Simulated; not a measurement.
# Direct or indirect: Te2W sheet (P-6m2)

```
CELL_PARAMETERS angstrom
3.55841 0.00000 0.00000
5.33762 3.08167 0.00000
0.00000 0.00000 18.63000
ATOMIC_POSITIONS crystal
W 0.00000 0.33333 0.50000
Te 0.00000 0.00000 0.59734
Te 0.00000 0.00000 0.40266
```

Method: PBE, independent particles, without spin-orbit coupling, line width 0.1 eV (Gaussian). The band structure gives a fundamental gap of 1.06 eV. The spectrum of vertical transitions near the edge:

```json
{"E (eV)": "0.60", "absorbance (%), E ∥ xy": "0.00"}
{"E (eV)": "0.72", "absorbance (%), E ∥ xy": "0.00"}
{"E (eV)": "0.84", "absorbance (%), E ∥ xy": "0.00"}
{"E (eV)": "0.96", "absorbance (%), E ∥ xy": "0.33"}
{"E (eV)": "1.08", "absorbance (%), E ∥ xy": "2.41"}
{"E (eV)": "1.20", "absorbance (%), E ∥ xy": "3.81"}
{"E (eV)": "1.32", "absorbance (%), E ∥ xy": "3.75"}
{"E (eV)": "1.44", "absorbance (%), E ∥ xy": "3.67"}
{"E (eV)": "1.56", "absorbance (%), E ∥ xy": "3.72"}
{"E (eV)": "1.68", "absorbance (%), E ∥ xy": "4.10"}
{"E (eV)": "1.80", "absorbance (%), E ∥ xy": "7.55"}
{"E (eV)": "1.92", "absorbance (%), E ∥ xy": "14.59"}
{"E (eV)": "2.04", "absorbance (%), E ∥ xy": "16.44"}
{"E (eV)": "2.16", "absorbance (%), E ∥ xy": "15.02"}
{"E (eV)": "2.28", "absorbance (%), E ∥ xy": "13.36"}
```

(1) Is the gap direct or indirect, and about where do vertical transitions set in?

## Answers

(1) Direct: the band path has its least direct gap at the fundamental one, 1.06 eV, and the curves rise from there. Lines are broadened by 0.1 eV, which spreads the edge.

Note: cells built here by substitution need not match a known phase.

Wall times of the underlying runs (PBE, Te2W, 3 atoms, cutoff 420 eV), all on 4 threads of Intel Xeon Platinum 8488C (Sapphire Rapids), shared host:

| run | k-mesh | dense mesh | wall time |
| --- | --- | --- | --- |
| cell relaxation | 14×14×1 | – | 23 s |
| SCF and bands | 15×15×1 | – | 5.1 s |
| SCF and optical response | 15×15×1 | 27×27×1 | 34 s |

[Logs are printed without paths, hosts, clocks, repeated set-up lines and the standing remarks that a program may print on its own settings, such as how far it seeks lower states.]
